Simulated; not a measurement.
# Angle-resolved view of the (100) face of CsCl-type VRu (slab V3Ru4), part 3 of 4

Wanted: the bands by layer, the work function or ionisation potential, and valence spectra of the (100) face of CsCl-type VRu (slab V3Ru4).

DFT, PBEsol, plane-wave PAW, default files, scalar-relativistic (the session's first sound run).

So far, work function, upper face (eV): step 3 (relaxing the atoms) 4.28.

### 4. Bands by layer (continued)

A(k,E), middle over k along the path and E. Zero: Fermi level.

Ten even steps from '_' (0.1 eV⁻¹) to '@' (8.6 eV⁻¹), each cell a mean:
```
@@@@@@@@@@%%%%%%**++**==--==++++==--::::--====++**@@@@@@@@@@
**==::::::::--==**==::--------==****====++++**++==------==**
..::::________..::----::::::----::--======--..::....__......
........__________..::--==--::......::====--::....____......
::::__....____......::==--==--::------::::::------::..::::::
..::::__..::::::--====--::--====----==------====::::--::::..
------::....::::::------::------======++----------::..------
::--++++--::------====##@@%%++++====++======::----::--::::::
..::--####======******++==++**++**++--------......--====::..
::::::--####++**++==::..__..::--++==--::::::--::::====--::::
........--####++--....______..------==========++++==--......
::------==**##==--------------....::--==++++**####++==----::
%%##**++++++++++--::::::::..........::--======++++++++**##%%
====++++++====++==--::::::::::----------::::::--++----======
----======----==**==----------==++==--......--====****==----
----==--::::....::======--====++----::==++++==::::::--==----
--::..____..........::======::....::====::::::..______..::--
____________....__..____..____........__....________________
______________....__..______........________________________
________________....____..____....__________________________
__________________....______....____________________________
____________________..::::::..______________________________
```
Columns: k along the path (Å⁻¹) from 0 to 3.59; rows upwards: E (eV) from -7.7 to 0.667.

Peaks of A(k,E) at the labelled points: for each region the eleven nearest the zero at most, each over 6 % of that point's highest, and the highest may be left out; weight and spread sum the levels within three half widths or 0.3 eV, so near peaks share levels. Peaks of the spectral function, the first 40 of 82 rows:

```
point  weight on  E (eV)  A (1/eV)  weight near the peak  rms spread of levels (eV)
    M      total   -5.18     6.294                     6                      0.281
    M      total   -4.86      6.49                     4                      0.166
    M      total    -4.2     17.34                    12                      0.166
    M      total   -3.78     10.84                    10                      0.195
    M      total   -2.84     21.86                    10                      0.018
    M      total    -1.9     9.586                     4                          0
    M      total   -0.88     9.589                     4                          0
    M      total   -0.12     10.87                     6                        0.2
    M      total    0.48      16.2                    12                      0.184
    M        top   -5.18     1.215                  0.81                      0.228
    M        top   -4.86     1.038                 0.686                      0.161
    M        top   -4.18      3.85                 2.802                      0.194
    M        top   -3.74      3.91                 3.084                      0.213
    M        top   -2.84     9.347                 4.336                      0.015
    M        top    -1.9     1.837                 0.683                          0
    M        top   -0.88     2.694                 1.111                          0
    M        top   -0.12       4.4                 1.895                      0.045
    M     middle   -5.54     4.014                 2.629                      0.174
    M     middle    -5.2     3.454                 3.942                      0.294
    M     middle   -4.86     3.879                 2.348                      0.165
    M     middle   -4.22     7.909                 5.214                      0.118
    M     middle    -4.1     7.886                 5.594                      0.168
    M     middle   -2.82      2.95                 1.222                      0.017
    M     middle    -1.9     5.362                  2.39                          0
    M     middle   -0.88     3.717                 1.569                          0
    M     middle    0.36     10.64                 6.344                      0.094
    Γ      total   -5.54     9.888                     8                      0.176
    Γ      total   -5.36     9.855                    10                       0.25
    Γ      total   -4.98     7.543                     6                      0.167
    Γ      total   -4.46     8.887                     4                      0.058
    Γ      total   -3.84     9.303                     4                      0.026
    Γ      total   -2.24     20.67                    12                      0.109
    Γ      total   -1.34     22.93                    10                      0.015
    Γ      total   -0.62     14.56                     8                      0.101
    Γ      total   -0.04     10.82                     6                      0.179
    Γ      total    0.34     7.239                    10                      0.338
    Γ        top   -6.68     1.451                 0.625                          0
    Γ        top   -5.32     3.019                 2.577                      0.224
    Γ        top   -4.44     3.234                 1.528                      0.056
    Γ        top   -3.84     2.424                 1.008                      0.025
```

The DOS has structure finer than the step of the table below, so its rows give means over 0.25 eV, whole bins alone (the curve runs from -9.53 to 0.375 eV). Peaks (eV: height): total -3.625: 12.5, -2.925: 12.2, -1.625: 12.0; Ru 4d -3.625: 8.80, -2.925: 7.91, -1.625: 8.70; V 3d -2.925: 3.49; Ru 5s -5.125: 1.03, -4.325: 0.778, -2.525: 0.532, -1.425: 0.554; V 4s -5.025: 0.854, -2.525: 0.298, -1.325: 0.410, -0.725: 0.223.

* holds the states left over by the projection beside any projected weight of its own, shared among the starred shells. DOS against E, zero at the Fermi level; means over each step; values in states/eV/cell:

```
E (eV)    total    Ru 4d     V 3d    Ru 5s     V 4s   Ru 5p*    V 4p*
 -8.25        0        0        0   1.8e-6   1.3e-6        0        0
 -8.00  0.00451   9.3e-6        0  0.00263  0.00183   2.2e-5   2.0e-5
 -7.75   0.0918   2.7e-4   1.5e-4   0.0533   0.0371   5.0e-4   4.7e-4
 -7.50    0.293  0.00132   7.0e-4    0.169    0.118  0.00186  0.00182
 -7.25    0.289  0.00350  0.00146    0.164    0.115  0.00243  0.00256
 -7.00    0.421  0.00763  0.00317    0.235    0.166  0.00414  0.00447
 -6.75    0.358   0.0124  0.00476    0.194    0.138  0.00413  0.00448
 -6.50    0.858   0.0430   0.0154    0.454    0.323   0.0106   0.0118
 -6.25    0.811   0.0569   0.0231    0.410    0.298   0.0109   0.0114
 -6.00    0.990    0.157   0.0574    0.435    0.313   0.0128   0.0141
 -5.75     2.12    0.775    0.268    0.579    0.456   0.0206   0.0219
 -5.50     4.17     2.16    0.794    0.613    0.543   0.0289   0.0287
 -5.25     6.94     3.73     1.49    0.892    0.734   0.0461   0.0460
 -5.00     8.43     4.82     1.82    0.878    0.785   0.0585   0.0583
 -4.75     7.93     5.16     1.58    0.509    0.568   0.0560   0.0621
 -4.50     8.57     5.56     1.83    0.652    0.395   0.0618   0.0754
 -4.25     9.12     5.70     2.16    0.708    0.392   0.0791   0.0884
 -4.00     11.0     7.37     2.62    0.515    0.247   0.0977    0.113
 -3.75     11.7     8.20     2.73    0.409    0.116   0.0905    0.106
 -3.50     10.6     7.43     2.63    0.360   0.0554   0.0816   0.0861
 -3.25     9.07     6.07     2.49    0.283   0.0871   0.0722   0.0671
 -3.00     11.1     7.24     3.22    0.276    0.193    0.109   0.0987
 -2.75     10.7     7.03     2.73    0.405    0.258    0.116    0.110
 -2.50     9.09     5.70     2.37    0.522    0.289    0.112   0.0981
 -2.25     9.54     5.60     2.87    0.497    0.261    0.175    0.141
 -2.00     7.92     5.20     2.05    0.304    0.138    0.124    0.105
 -1.75     10.3     7.40     2.00    0.416    0.195    0.162    0.139
 -1.50     11.2     7.92     2.03    0.543    0.346    0.190    0.160
 -1.25     8.38     5.91     1.51    0.367    0.339    0.138    0.113
 -1.00     3.63     2.36    0.883   0.0953    0.156   0.0773   0.0594
 -0.75     2.72     1.25    0.927    0.180    0.191   0.0961   0.0687
 -0.50     3.24     1.62     1.06    0.245    0.143   0.0998   0.0713
 -0.25     3.59     1.38     1.68    0.287    0.102   0.0777   0.0543
  0.00     7.80     2.29     4.75    0.401    0.121    0.137   0.0957
  0.25     12.4     4.60     6.94    0.458    0.161    0.166    0.113
```

Sums over each group's atoms; a table of it gives point samples, which can step over narrow peaks. The DOS of the group by E, zero at the Fermi level; 7 of 12 lines; values in states/eV:

```
E (eV)  other layers: Ru 4d  layer 3: Ru 4d  layer 1: Ru 4d  middle: V 3d  layer 2: V 3d  other layers: V 3d  other layers: Ru 5s
 -9.47                    0               0               0             0              0                   0                    0
 -9.07                    0               0               0             0              0                   0                    0
 -8.68                    0               0               0             0              0                   0                    0
 -8.28                    0               0               0             0              0                   0                    0
 -7.88               1.8e-5          6.6e-6          1.1e-5        3.1e-6         8.3e-6              8.3e-6              0.00491
 -7.47               7.2e-4          1.6e-4          5.6e-4        7.9e-5         3.5e-4              3.5e-4               0.0931
 -7.08              0.00409         0.00159         0.00250        3.7e-4        0.00149             0.00149                0.132
 -6.67              0.00994         0.00615         0.00379       0.00150        0.00296             0.00296                0.133
 -6.28               0.0254          0.0164         0.00902       0.00840        0.00608             0.00608                0.190
 -5.88                0.165           0.117          0.0483        0.0427         0.0356              0.0356                0.246
 -5.47                 1.15           0.875           0.275         0.317          0.262               0.262                0.307
 -5.08                 2.37            1.73           0.644         0.644          0.627               0.627                0.504
 -4.67                 2.73            2.02           0.708         0.586          0.510               0.510                0.239
 -4.47                 2.77            1.65            1.12         0.591          0.633               0.633                0.342
 -4.08                 3.50            2.17            1.33         0.616           1.01                1.01                0.284
 -3.67                 4.31            2.13            2.18         0.725           1.09                1.09                0.199
 -3.27                 2.98            1.49            1.48         0.546          0.936               0.936                0.149
 -2.88                 3.87            1.56            2.32         0.974           1.14                1.14                0.169
 -2.48                 2.77            1.51            1.26          1.03          0.641               0.641                0.264
 -2.08                 2.63            1.11            1.52          1.00          0.691               0.691                0.179
 -1.68                 4.22            1.11            3.11         0.754          0.668               0.668                0.253
 -1.27                 3.13            1.20            1.93         0.455          0.551               0.551                0.206
 -0.88                0.593           0.299           0.294         0.286          0.231               0.231               0.0561
 -0.47                0.832           0.240           0.592         0.289          0.382               0.382                0.125
 -0.07                0.813           0.414           0.399          1.71          0.991               0.991                0.178
  0.33                 2.71            1.52            1.19          2.83           2.32                2.32                0.246
```

This run's widths, added to any smearing of the DOS itself: Gaussian 0.2 eV, Lorentzian 0.2 eV plus 0.05 an eV of depth. Table of intensity by binding energy, zero at the Fermi level; values in % of the maximum within 13 eV:

```
binding energy (eV)  21.2 eV  150 eV  900 eV  1486.7 eV  5414.7 eV
               -1.0     2.11    2.40    2.03       2.02       2.10
               -0.5     3.78    4.94    3.51       3.46       3.59
                0.0     21.0    38.6    17.1       16.2       16.9
                0.5     29.3    37.4    27.5       27.2       29.1
                1.0     45.4    43.9    45.4       45.5       46.5
                1.5     94.1    81.7    95.5       95.9       97.6
                2.0     82.7    81.4    81.9       81.7       82.3
                2.5     86.1    88.3    85.0       84.9       86.5
                3.0     96.6    99.3    94.8       94.3       93.5
                3.5     97.2    94.7    96.8       96.6       96.0
                4.0     91.7    88.6    92.2       92.5       94.8
                4.5     72.7    69.3    74.2       74.8       80.4
                5.0     58.0    56.9    59.8       60.8       69.5
                5.5     32.0    32.1    33.5       34.4       42.9
                6.0     11.2    11.6    12.3       13.0       19.9
                6.5     4.97    5.42    5.88       6.40       11.9
                7.0     2.89    3.19    3.46       3.79       7.31
                7.5     1.94    2.13    2.30       2.51       4.75
                8.0     1.41    1.46    1.55       1.63       2.49
                8.5     1.09    1.10    1.15       1.18       1.57
                9.0    0.868   0.873   0.905      0.927       1.16
                9.5    0.713   0.714   0.738      0.753      0.913
```

Maxima picked by a test of local sharpness, so broad peaks and shoulders can be missing; peaks within 0.45 eV of a curve's cut are left out. Valence peaks, by row:

```
photon energy (eV)  binding energy (eV)  height (% of the maximum within 13 eV)  main shell  its share (%)
              21.2                 3.65                                     100       Ru 4d          84.37
              21.2                  2.9                                   97.38       Ru 4d          82.45
              21.2                  1.6                                   96.91       Ru 4d          87.34
               150                 3.65                                   96.07        V 3d          60.21
               150                 2.95                                     100        V 3d          63.33
               150                 1.65                                   84.46        V 3d          53.42
               150                 0.15                                   47.82        V 3d          83.39
               900                  3.7                                     100       Ru 4d           93.1
               900                  2.9                                   95.68       Ru 4d          92.19
               900                  1.6                                   98.22       Ru 4d          93.95
              1487                  3.7                                     100       Ru 4d          94.73
              1487                  2.9                                   95.24       Ru 4d          94.11
              1487                  1.6                                   98.49       Ru 4d          95.01
              5415                  3.7                                     100       Ru 4d           90.9
              5415                  2.9                                   94.73       Ru 4d          90.67
              5415                  1.6                                   99.87       Ru 4d          89.58
```

The planar mean, electrostatic potential oscillates, so the rows of the table below give means over windows of 1 Å about each position, cut where the curve ends. Its maxima inside the range that stand out by 2 % of the span (Å: eV): 9.2: -7.54, 10.9: -8.56, 12.1: -8.56, 13.8: -7.54. Its minima: 7.3: -20.4, 10.0: -20.0, 11.5: -9.67, 12.9: -20.0, 15.6: -20.4.

From the Fermi level. Table of planar mean, electrostatic potential by z; means over each step:

z (Å), planar mean, electrostatic potential (eV) and a bar from the least value:
```
        0        4.3 ##############################
        1        4.3 ##############################
        2        4.3 ##############################
        3        4.3 ##############################
        4        4.2 ##############################
        5        4.0 ##############################
        6        1.5 ##########################
        7      -14.9 ###
        8      -13.5 #####
        9       -9.0 ###########
       10      -17.1 
       11       -9.5 ###########
       12       -9.5 ###########
       13      -17.1 
       14       -8.9 ###########
       15      -13.8 #####
       16      -14.5 ####
       17        1.8 ##########################
       18        4.0 ##############################
       19        4.2 ##############################
       20        4.3 ##############################
       21        4.3 ##############################
       22        4.3 ##############################
```

Shapes are the site's partial DOS without matrix elements, which overweights lines from ligand s bands. Table of intensity by emission energy less the core level's binding energy, zero at the Fermi level; read off at these points; values in % of the unpolarised maximum:

```
emission energy less the core level's binding energy (eV)  Ru L-beta2  V L-alpha
                                                    -9.50        5.88      0.807
                                                    -9.00        7.06      0.984
                                                    -8.50        8.65       1.23
                                                    -8.00        10.9       1.61
                                                    -7.50        14.1       2.23
                                                    -7.00        18.9       3.42
                                                    -6.50        26.2       6.31
                                                    -6.00        37.1       14.8
                                                    -5.50        51.4       33.7
                                                    -5.00        67.1       54.7
                                                    -4.50        81.6       70.7
                                                    -4.00        92.6       86.4
                                                    -3.50        98.7       96.0
                                                    -3.12       100.0       99.6
                                                    -3.00        99.9      100.0
                                                    -2.50        97.1       95.7
                                                    -2.00        91.1       84.7
                                                    -1.50        80.6       68.9
                                                    -1.00        65.4       51.6
                                                    -0.50        49.1       48.4
                                                     0.00        35.2       40.1
                                                     0.50        24.8       14.2
                                                     1.00        17.7       4.04
```

Window up to 0.4 eV. Shell moments, by row:

```
element  shell  occupied states an atom  centre of occupied part (eV)  rms width of occupied part (eV)  centre up to the window's top (eV)  rms width up to the window's top (eV)
     Ru     5s                   0.8024                        -3.995                            1.909                              -3.752                                  2.098
     Ru    5p*                   0.1423                        -2.537                            1.538                              -2.235                                  1.688
     Ru     4d                    7.296                        -3.054                            1.349                              -2.861                                  1.521
      V     4s                   0.7131                          -4.2                            1.905                              -4.069                                  2.021
      V    4p*                   0.1722                        -2.752                            1.547                                -2.5                                  1.696
      V     3d                    3.815                        -2.862                            1.483                              -2.249                                  1.812
```

Recipe: projected DOS times atomic cross section and asymmetry factor (linear light, 54.7° from the polarisation), occupied states only, Fermi edge at 300 K, a Lorentzian width of 0.2 eV growing by 0.05 eV per eV of binding energy, and a resolution of 0.2 eV. Each atom is damped by exp[−depth/(λ cos θ)], θ = 30° from the normal, λ from the universal curve. Curves are cut 10 eV under the photon energy, above any shell that the free atom's threshold puts out of reach, or at the lower edge of the window: 9.6 eV at 21.2 eV, 9.6 eV at 150 eV, 9.6 eV at 900 eV, 9.6 eV at 1486.7 eV and 9.6 eV at 5414.7 eV. A star in tables and legends marks shells that hold the states left over by the projection (1.6 % of the filled ones), a stand-in for orbitals that the files don't project on. Matrix elements of the solid and inelastic losses aren't modelled, nor non-dipole terms, which matter above 3 keV.

How the area divides among the shells (%):

```
shell  21.2 eV  150 eV  900 eV  1486.7 eV  5414.7 eV
Ru 5s      0.0     0.8     1.2        1.9        9.9
Ru 4d     83.0    36.7    91.4       92.6       83.7
 V 4s      0.1     0.7     0.9        1.3        4.7
 V 3d     16.8    61.7     6.3        3.9        1.2
```

Cost of the run (SCF, states at listed k-points and DOS, PBEsol, spin-polarised, V3Ru4, 7 atoms, k-mesh 12×12×1, cutoff 420 eV): 41 s of wall time on 4 threads of Arm Neoverse V1, shared host.

[end of part 3 of 4]

[Logs are printed without paths, hosts, clocks, repeated set-up lines and the standing remarks that a program may print on its own settings, such as how far it seeks lower states.]

[Hosts, paths, dates, database ids (printed as entryN), source tags and the programs' standing remarks are cut or masked in the printed files.]

[Maps of the electrostatic potential energy from the program leave out the sawtooth potential of an applied field or a dipole correction, so their vacuum need not be flat; work functions include it.]
